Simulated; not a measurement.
# The vacancy V_Se in ZnSe (F-43m) at charge 0, part 2 of 2

Aim: the structure, spin and electronic states of V_Se in ZnSe (F-43m) with charge 0. The model is a cell of 54 host atoms with 1 Se taken out.

Plane-wave PAW DFT, r2SCAN and PBEsol; relaxation and single points of a defect supercell.

So far: Starting point; Geometry, r2SCAN.

**3. Single point on the relaxed structure**

Level of this step: plane-wave PAW DFT, r2SCAN; single point of a neutral defect supercell on the structure relaxed with r2SCAN; PAW set soft_1.

The relaxed structure is kept and the sampling changed to a 2×2×2 shifted mesh. This run also reports how far each state near the gap is spread.

The sampling is now a 2×2×2 shifted mesh.

q0.point/input.yaml

```yaml
crystal:
  checkpoint: "../q0.relax.run"
  host: checkpoint
basis:
  ecutwfc: 500
  xc_grid: 2
hamiltonian:
  xc: r2scan
  pseudopotentials: { kind: paw, paw: { folder: soft_1 } }
kpoints:
  mp_grid: { grid: [2, 2, 2], shift: [0.5, 0.5, 0.5] }
scf:
  occupations: { method: fermi_dirac, width: 0.01 }
  max_iter: 100
output:
  forces: true
  eigenvalues: true
  charged_corrections:
    epsilon: 7.48
    static_epsilon: 10.54
    defect_position: [0.416667, 0.416667, 0.416667]
  eigenstates: { localisation: true }
  populations: true
  band_densities: [{ bands: [v1, v1] }, { bands: [c1, c1] }]
  write_density: true
  write_potential: true
  volumetric_format: npy
  elf: true
checkpoint:
  read: "../q0.relax.run"
  write: "../q0.point.run"
  compress: false
  write_wavefunctions: false
  write_every: 100000
```

Launch:

```
$ dft run input.yaml --threads 6 --pin off --max-ram 37683MiB --backend cuda --events-out ev --progress --plain --runs-dir out
```

Numbers of over 12 decimals in the logs are rounded to 6 here.

The program printed:

```text
[...]
crystal.checkpoint: the structure is that of <dir>, a `relax` run, at its step 10: its result, under r2scan at a charge of 0 e; 53 atoms read, 0 with a starting moment; crystal.structure_sha256 for this input is
[...]
GPU FFT provider: cuFFT
GPU libraries: cuBLAS 13.8.2, cuFFT 12.4.0, cuSOLVER 12.3.4
Crystal: 53 atoms, lattice volume = 1227.092 Å³
Basis set: ecut = 500 eV, 30923 PW (Γ), exchange–correlation on 180×180×180 points (8 copies of the dense FFT grid, shifted against one another)
Bands: 444, of which v1, the nominal top of the filled ones, is band 370 counted from 1 (369 counted from 0)
Symmetry: 1 space group operations
[...]
k-points: 4 of 8 (time reversal used)
[...]
Stability of the state it starts from, as read at its close in the unpolarized treatment: not read negative (Ritz values of 1 − χ₀K, real part plus size of imaginary part, from 0.95 to 1.1, by its mixing steps under no symmetry)
[...]
GPU buffer pool allocated for 729000 grid points (all kernels)
[...]
SCF iter   9: F=-232266.688145 eV  HF=-232266.688145 eV  |F-HF|=2.52e-8  |Δ(HF+E_count)|=   1.67e-8  Δρ=2.41e-6  dr2=4.66e-8  dr2_τ=4.04e-10  ethr=1.32e-11  ⟨swp⟩=10.0  Hψ=15102  notcnv=0
SCF 1 converged in 9 iterations: F = -232266.688145 eV  dr2 = 4.66e-8
[...]
SCF converged after 9 iterations
Free energy (F): -232266.688145 eV
[...]
Internal energy: -232266.688145 eV  (E = F + TS)
E sigma→0 (E₀):  -232266.688145 eV
Fermi energy:    7.048977 eV
[...]
--- Forces (eV/Å), atoms counted from 1 ---
  atom   1  Zn    -0.02791268    -0.02982635    -0.02983918
  atom   2  Se     0.02918972     0.02823634     0.02966733
  [... 9 atoms left out ...]
  atom  12  Se     0.00677210    -0.00199915    -0.00481750
  [... 3 atoms left out ...]
  atom  16  Se     0.00726525    -0.00322085    -0.00176504
  [... 7 atoms left out ...]
  atom  24  Se     0.00254010     0.00885568    -0.00507339
  [... 2 atoms left out ...]
  atom  27  Zn     0.00121340    -0.00743670    -0.00777254
  atom  28  Zn    -0.07361295    -0.08699189     0.11299032
  [... 2 atoms left out ...]
  atom  31  Se     0.00225639    -0.00551048     0.01040016
  atom  32  Zn    -0.07544275     0.10956945    -0.09044063
  [... 6 atoms left out ...]
  atom  39  Se     0.00566001     0.00314761    -0.00684177
  [... 3 atoms left out ...]
  atom  43  Se     0.00449975    -0.00679296     0.00461309
  atom  44  Zn     0.09674183    -0.05533165    -0.05628735
  [... 9 atoms left out ...]
  max |Σ_I F_I| component: 4.27e-4 eV/Å
--- Band table (eV) ---
[...]
[... further k-points left out ...]
--- Löwdin populations: 53 sites ---
  site symbol       q [e]
     0     Zn     10.7076
     1     Se     17.1047
  [... 9 atoms left out ...]
    11     Se     17.1050
  [... 3 atoms left out ...]
    15     Se     17.1050
  [... 7 atoms left out ...]
    23     Se     17.1032
  [... 2 atoms left out ...]
    26     Zn     10.7614
    27     Zn     11.0210
  [... 2 atoms left out ...]
    30     Se     17.1032
    31     Zn     11.0215
  [... 6 atoms left out ...]
    38     Se     17.1031
  [... 3 atoms left out ...]
    42     Se     17.1031
    43     Zn     10.9449
  [... 9 atoms left out ...]
  spilling = 0.006911 (of n_electrons = 740.000000)
--- Band densities, each state counted as filled ---
  window                                       electrons  max residual (eV)  cut levels
  bands: [v1, v1]                               2.000000             2.6e-9           0
  bands: [c1, c1]                               2.000000             3.0e-4           0
```

It took 14 s on 1 × NVIDIA H100 80GB HBM3 with 6 threads of AMD EPYC 7R13 (Zen 3), shared host; peak memory 2.9 GiB.

Reading the cycles: dr2 is the Hartree energy of the density residual (eV), the measure of convergence; HF is the Harris–Foulkes estimate of the energy, which meets the free energy F at convergence.

Under r2SCAN at a 2×2×2 shifted mesh the largest force component on this structure is 0.11 eV/Å, so it isn't at rest in these settings.

From eigenstates.tsv, first k-point; energies on the run's zero. The participation number counts the atoms that a state is spread over, of 53; bands count from 0.

```tsv
spin	band	energy (eV)	occupation	participation	largest share on	share
both	364	5.410	2.00	29.0	Se24	0.06
both	365	5.511	2.00	35.8	Se12	0.05
both	366	5.515	2.00	35.8	Se31	0.06
both	367	5.745	2.00	16.4	Zn28	0.13
both	368	5.883	2.00	36.1	Se41	0.05
both	369	5.888	2.00	36.1	Se18	0.05
both	370	8.495	0.00	41.3	Zn27	0.08
both	371	8.899	0.00	8.8	Zn44	0.27
both	372	8.946	0.00	19.3	Zn27	0.17
both	373	9.023	0.00	8.5	Zn32	0.22
both	374	9.127	0.00	37.1	Zn27	0.09
```

Under r2SCAN at the first k-point of a 2×2×2 shifted mesh, the highest filled state is spread over 36 of 53 atoms, and the lowest empty one, 2.61 eV above it, is spread over 41 of 53 atoms.

Löwdin populations of the atoms near the centre, and their excess over far atoms of the same element, which can also hold differences between inequivalent host sites (the log counts sites from 0):

```tsv
atom	distance from the centre (Å)	electrons	excess
Zn28	1.93	11.021	0.310
Zn32	1.94	11.022	0.310
Zn44	2.08	10.945	0.234
Zn27	2.94	10.761	0.050
Se24	3.86	17.103	-0.005
Se31	3.88	17.103	-0.005
Se12	3.88	17.105	-0.003
Se16	3.89	17.105	-0.003
```

Smooth density of the highest filled band in the ac plane at fractional y = 0.417, through the centre, with atoms of Se within 0.45 Å of it.

Values in Å⁻³, 13 rows by 16 columns, each cell a mean:
```
0.001 0.000 0.001 0.001 0.001 0.001 0.001 0.002 0.001 0.000 0.000 0.000 0.001 0.003 0.002 0.001
0.006 0.002 0.000 0.000 0.001 0.006 0.008 0.003 0.000 0.000 0.001 0.001 0.000 0.000 0.001 0.003
0.014 0.006 0.001 0.001 0.002 0.007 0.015 0.015 0.003 0.000 0.002 0.003 0.002 0.001 0.000 0.003
0.003 0.001 0.010 0.005 0.002 0.010 0.011 0.008 0.004 0.000 0.001 0.002 0.002 0.004 0.001 0.000
0.000 0.003 0.008 0.003 0.002 0.002 0.006 0.009 0.004 0.001 0.000 0.000 0.001 0.002 0.001 0.000
0.000 0.000 0.000 0.001 0.012 0.018 0.019 0.007 0.001 0.000 0.001 0.000 0.000 0.000 0.000 0.000
0.003 0.001 0.001 0.001 0.010 0.035 0.052 0.036 0.011 0.001 0.005 0.005 0.008 0.003 0.000 0.002
0.005 0.000 0.004 0.002 0.004 0.015 0.035 0.047 0.035 0.010 0.006 0.011 0.007 0.015 0.003 0.001
0.001 0.002 0.003 0.002 0.001 0.005 0.012 0.023 0.031 0.013 0.002 0.008 0.007 0.007 0.004 0.001
0.000 0.000 0.000 0.001 0.000 0.001 0.003 0.005 0.008 0.007 0.001 0.001 0.002 0.001 0.001 0.001
0.003 0.001 0.000 0.000 0.001 0.002 0.003 0.001 0.001 0.001 0.004 0.006 0.002 0.000 0.000 0.001
0.004 0.000 0.002 0.000 0.001 0.003 0.002 0.003 0.001 0.001 0.005 0.004 0.002 0.003 0.000 0.001
0.001 0.002 0.005 0.002 0.000 0.001 0.004 0.004 0.002 0.000 0.001 0.001 0.008 0.011 0.003 0.000
```
Columns run along a (12.0 Å), rows up along c (12.0 Å). Atoms in or near the plane, at fractional coordinates: Se at (0.08, 0.08), Se at (0.08, 0.42), Se at (0.10, 0.74), Se at (0.42, 0.08), Se at (0.42, 0.74), Se at (0.74, 0.09), Se at (0.75, 0.42), Se at (0.75, 0.75).

Smooth density of the lowest empty band in the ac plane at fractional y = 0.417, through the centre, with atoms of Se within 0.45 Å of it.

Values in units of 1e-2 Å⁻³, 13 rows by 16 columns, each cell a mean:
```
0.5 0.1 0.0 0.1 0.2 0.3 0.2 0.1 0.1 0.2 0.2 0.1 0.2 0.5 1.1 1.1
0.5 0.1 0.0 0.0 0.1 0.2 0.4 0.2 0.1 0.1 0.1 0.1 0.1 0.2 0.5 0.9
0.3 0.4 0.6 0.1 0.1 0.4 0.5 0.6 0.2 0.1 0.0 0.2 0.2 0.1 0.1 0.3
0.1 0.0 0.8 0.1 0.2 0.4 0.4 0.3 0.2 0.1 0.1 0.2 0.1 0.2 0.1 0.1
0.1 0.1 0.1 0.4 1.3 0.8 0.4 0.2 0.0 0.1 0.1 0.1 0.1 0.0 0.1 0.2
0.1 0.1 0.1 0.6 2.1 2.0 1.6 0.5 0.1 0.1 0.1 0.1 0.1 0.1 0.1 0.1
0.1 0.2 0.1 0.3 0.8 1.7 1.4 0.6 0.4 0.2 0.1 0.3 0.5 0.3 0.1 0.1
0.2 0.0 0.4 0.2 0.3 0.3 0.2 0.6 1.9 1.4 0.3 0.5 0.3 0.6 0.3 0.1
0.1 0.4 0.3 0.1 0.5 0.5 0.3 0.8 2.9 2.6 0.9 0.4 0.7 0.2 0.3 0.3
0.2 0.0 0.0 0.1 0.3 0.5 0.3 0.4 1.2 2.2 1.3 0.2 0.1 0.1 0.1 0.2
0.1 0.1 0.0 0.0 0.1 0.1 0.2 0.1 0.2 0.3 0.2 0.4 0.4 0.1 0.0 0.0
0.2 0.1 0.2 0.0 0.0 0.4 0.3 0.3 0.1 0.1 0.1 0.4 0.6 0.2 0.0 0.0
0.1 0.2 0.2 0.1 0.2 0.1 0.2 0.2 0.1 0.1 0.1 0.1 0.3 0.3 0.5 0.4
```
Columns run along a (12.0 Å), rows up along c (12.0 Å). Atoms in or near the plane, at fractional coordinates: Se at (0.08, 0.08), Se at (0.08, 0.42), Se at (0.10, 0.74), Se at (0.42, 0.08), Se at (0.42, 0.74), Se at (0.74, 0.09), Se at (0.75, 0.42), Se at (0.75, 0.75).

ELF in the ac plane at fractional y = 0.417, through the centre, with atoms of Se within 0.45 Å of it. It is the smooth field of the valence electrons, not physical close to the nuclei.

Ten even steps from '0' (0.02) to '9' (0.81), each cell a mean:
```
1257887521112478886211112567763111
1112333211111123442111111122221111
3332100002333321000013455420000123
8998520004789975200026899975100147
9888974004899888741026997788620147
9732698402798325885115895137972137
8962389731489733897212599536994113
3798799831136998998311148989994111
1257888721111378886311112578874111
1112344421100123432111111122321111
4432000111111112100013444320000134
9997510002322223310036899974100268
9878863000356667641137987788510269
9512797410147999742126984148851158
9953699631013688631112698447983125
4898899621100146531101248989983111
1257887421110002322111113678873111
1112333211111100011111111112321111
4442000012345541000135666420000134
9997510014789986300147999985100258
9878863004798788741037986689620168
9622797312797326984126984148962148
8953599521479734897212598548983125
4798899621137998998211248989983111
```
Columns run along a (12.0 Å), rows up along c (12.0 Å). Atoms in or near the plane, at fractional coordinates: Se at (0.08, 0.08), Se at (0.08, 0.42), Se at (0.10, 0.74), Se at (0.42, 0.08), Se at (0.42, 0.74), Se at (0.74, 0.09), Se at (0.75, 0.42), Se at (0.75, 0.75).

**4. Single point on the relaxed structure, PBEsol**

PBEsol on the same structure is run to see how far the result rests on the functional, though not on the errors that semilocal functionals share. This run also reports how far each state near the gap is spread.

q0.pbesol/input.yaml, as its differences from q0.point/input.yaml of step 3:

```diff
@@ -4,7 +4,7 @@
 basis:
-  ecutwfc: 500
+  ecutwfc: 420
   xc_grid: 2
 hamiltonian:
-  xc: r2scan
-  pseudopotentials: { kind: paw, paw: { folder: soft_1 } }
+  xc: pbesol
+  pseudopotentials: { kind: paw, paw: { folder: soft_1 }, xc_functional: pbe }
 kpoints:
@@ -27,6 +27,4 @@
   volumetric_format: npy
-  elf: true
 checkpoint:
-  read: "../q0.relax.run"
-  write: "../q0.point.run"
+  write: "../q0.pbesol.run"
   compress: false
```

The program printed:

```text
[...]
GPU FFT provider: cuFFT
GPU libraries: cuBLAS 13.8.2, cuFFT 12.4.0, cuSOLVER 12.3.4
Crystal: 53 atoms, lattice volume = 1227.092 Å³
Basis set: ecut = 420 eV, 23973 PW (Γ), exchange–correlation on 162×162×162 points (8 copies of the dense FFT grid, shifted against one another)
Bands: 444, of which v1, the nominal top of the filled ones, is band 370 counted from 1 (369 counted from 0)
Symmetry: 1 space group operations
[...]
k-points: 4 of 8 (time reversal used)
[...]
GPU buffer pool allocated for 531441 grid points (all kernels)
[...]
SCF iter   1: F=—  HF=-229656.343922 eV  |F-HF|=—  |Δ(HF+E_count)|=         —  Δρ=5.96e-2  dr2=3.05e1  ethr=3.10e-3  ⟨swp⟩=5.8  Hψ=6952  notcnv=0  defer=62
[...]
atom  44  Zn     0.06082546    -0.02057970    -0.02145091
  [... 9 atoms left out ...]
  max |Σ_I F_I| component: 1.03e-5 eV/Å
--- Band table (eV) ---
[...]
[... further k-points left out ...]
--- Löwdin populations: 53 sites ---
  site symbol       q [e]
     0     Zn     10.7485
     1     Se     17.0470
[...]
11     Se     17.0453
[...]
15     Se     17.0453
[...]
23     Se     17.0433
[...]
26     Zn     10.8027
    27     Zn     11.0571
  [... 2 atoms left out ...]
    30     Se     17.0433
    31     Zn     11.0576
  [... 6 atoms left out ...]
    38     Se     17.0438
  [... 3 atoms left out ...]
    42     Se     17.0438
    43     Zn     10.9843
  [... 9 atoms left out ...]
  spilling = 0.007445 (of n_electrons = 740.000000)
--- Band densities, each state counted as filled ---
  window                                       electrons  max residual (eV)  cut levels
  bands: [v1, v1]                               2.000000             2.6e-9           0
  bands: [c1, c1]                               2.000000             4.0e-5           0
[key lines of the parts left out:]
SCF converged after 12 iterations
Free energy (F): -229646.441004 eV
Fermi energy:    6.980697 eV
```

It took 9.2 s on 1 × NVIDIA H100 80GB HBM3 with 6 threads; peak memory 2.4 GiB.

Under PBEsol at a 2×2×2 shifted mesh the largest force component on this structure is 0.10 eV/Å.

Under PBEsol at the first k-point of a 2×2×2 shifted mesh, the highest filled state is spread over 36 of 53 atoms, and the lowest empty one, 2.02 eV above it, is spread over 45 of 53 atoms.

Smooth density of the highest filled band in the ac plane at fractional y = 0.417, through the centre, with atoms of Se within 0.45 Å of it.

Ten even steps from '0' (-0.005 Å⁻³) to '9' (0.051 Å⁻³), each cell a mean:
```
0000111100000011111000000011111110
1000000000111100000000000000111111
1110000000111111000000000000000111
2221000000113332110000111110000111
3431100001112354211000111111100011
2210111111122103321000111001110001
1110132111124411211000011111111000
0011232110011344211100001111111000
0011111111111112211100000001110000
0000000112222211000000000000000000
0000000113444543110000000000000000
1110000112478986421001111111100001
1111110112357998642101221232110011
2100111111235689875311242024321001
1110111111123457886421134213421101
0111111111112234566421112321221110
0000111100111122334421001111111110
0000000000011111112221001111000000
1000000000011111111111111110000000
1110000000111111000001122110000001
1111100000111111100001232111000001
1100111000111101110001121001110001
1110111100011101111000111123311000
0011111100001111111000000123321100
```
Columns run along a (12.0 Å), rows up along c (12.0 Å). Atoms in or near the plane, at fractional coordinates: Se at (0.08, 0.08), Se at (0.08, 0.42), Se at (0.10, 0.74), Se at (0.42, 0.08), Se at (0.42, 0.74), Se at (0.74, 0.09), Se at (0.75, 0.42), Se at (0.75, 0.75).

From the caveats of place-levels on the r2SCAN run of this state at a 2×2×2 shifted mesh, each cut to its opening words:

- charge 0: its alignment with the host at atomic sites is doubtful: the mean over the far sites moves by -0.0714 eV from their farther parts to their nearer, more than [...]

**5. Results**

| Item | Value |
| --- | --- |
| charge | 0 |
| total moment | none, the run has no spin polarisation |
| energy gained in the first finished relaxation of this state as set up | 0.81 eV, from the randomly displaced start |
| largest displacement from the ideal sites (r2SCAN) | 0.55 Å |
| atoms nearest to the centre (r2SCAN) | Zn 1.93, Zn 1.94, Zn 2.08, Zn 2.94, Se 3.86, Se 3.88, Se 3.88, Se 3.89, Se 3.90, Se 3.91 Å |
| highest filled state at the first k-point (r2SCAN, 2×2×2 shifted mesh) | spread over 36 of 53 atoms |
| lowest empty state at the first k-point (r2SCAN, 2×2×2 shifted mesh) | 2.61 eV above it, spread over 41 of 53 atoms |
| highest filled state at the first k-point (PBEsol, 2×2×2 shifted mesh) | spread over 36 of 53 atoms |
| lowest empty state at the first k-point (PBEsol, 2×2×2 shifted mesh) | 2.02 eV above it, spread over 45 of 53 atoms |

**Reading.** At charge 0 the cell relaxes by 0.81 eV from its start (a figure that depends in part on that start) in its first finished relaxation; after the last one (r2SCAN) atoms stand up to 0.55 Å from the ideal sites; at the first k-point (r2SCAN, 2×2×2 shifted mesh) the highest filled state is spread over 36 of 53 atoms and the lowest empty one lies 2.61 eV above it. place-levels (r2SCAN) holds charge 0 at 0 μB, and puts (+1/0) at 0.74 eV (no change of the lowest state) and (0/−1) at 2.02 eV above the valence top, with a gap of 1.86 eV. The energy fell by 0.807 eV from the randomly displaced start; against the sites as typed, Zn32 ends farthest off, by 0.55 Å, once the mean shift is taken out. Under r2SCAN at a 2×2×2 shifted mesh the largest force component on this structure is 0.11 eV/Å, so it isn't at rest in these settings. Limits (r2SCAN results): r2SCAN makes the gap too small and tends to spread out bound carriers; force components of up to 0.11 eV/Å remain in a run at the final settings.

[Logs are printed without paths, hosts, clocks, repeated set-up lines and the standing remarks that a program may print on its own settings, such as how far it seeks lower states.]

[Hosts, paths, dates, database ids (printed as entryN), source tags and the programs' standing remarks are cut or masked in the printed files.]

[A defect's name tells the site on which it was built; relaxed atoms can leave that site.]

[For some hosts the program warned that the k-mesh of the response run may be too coarse for force constants and the static dielectric constant; such warnings are not shown here.]
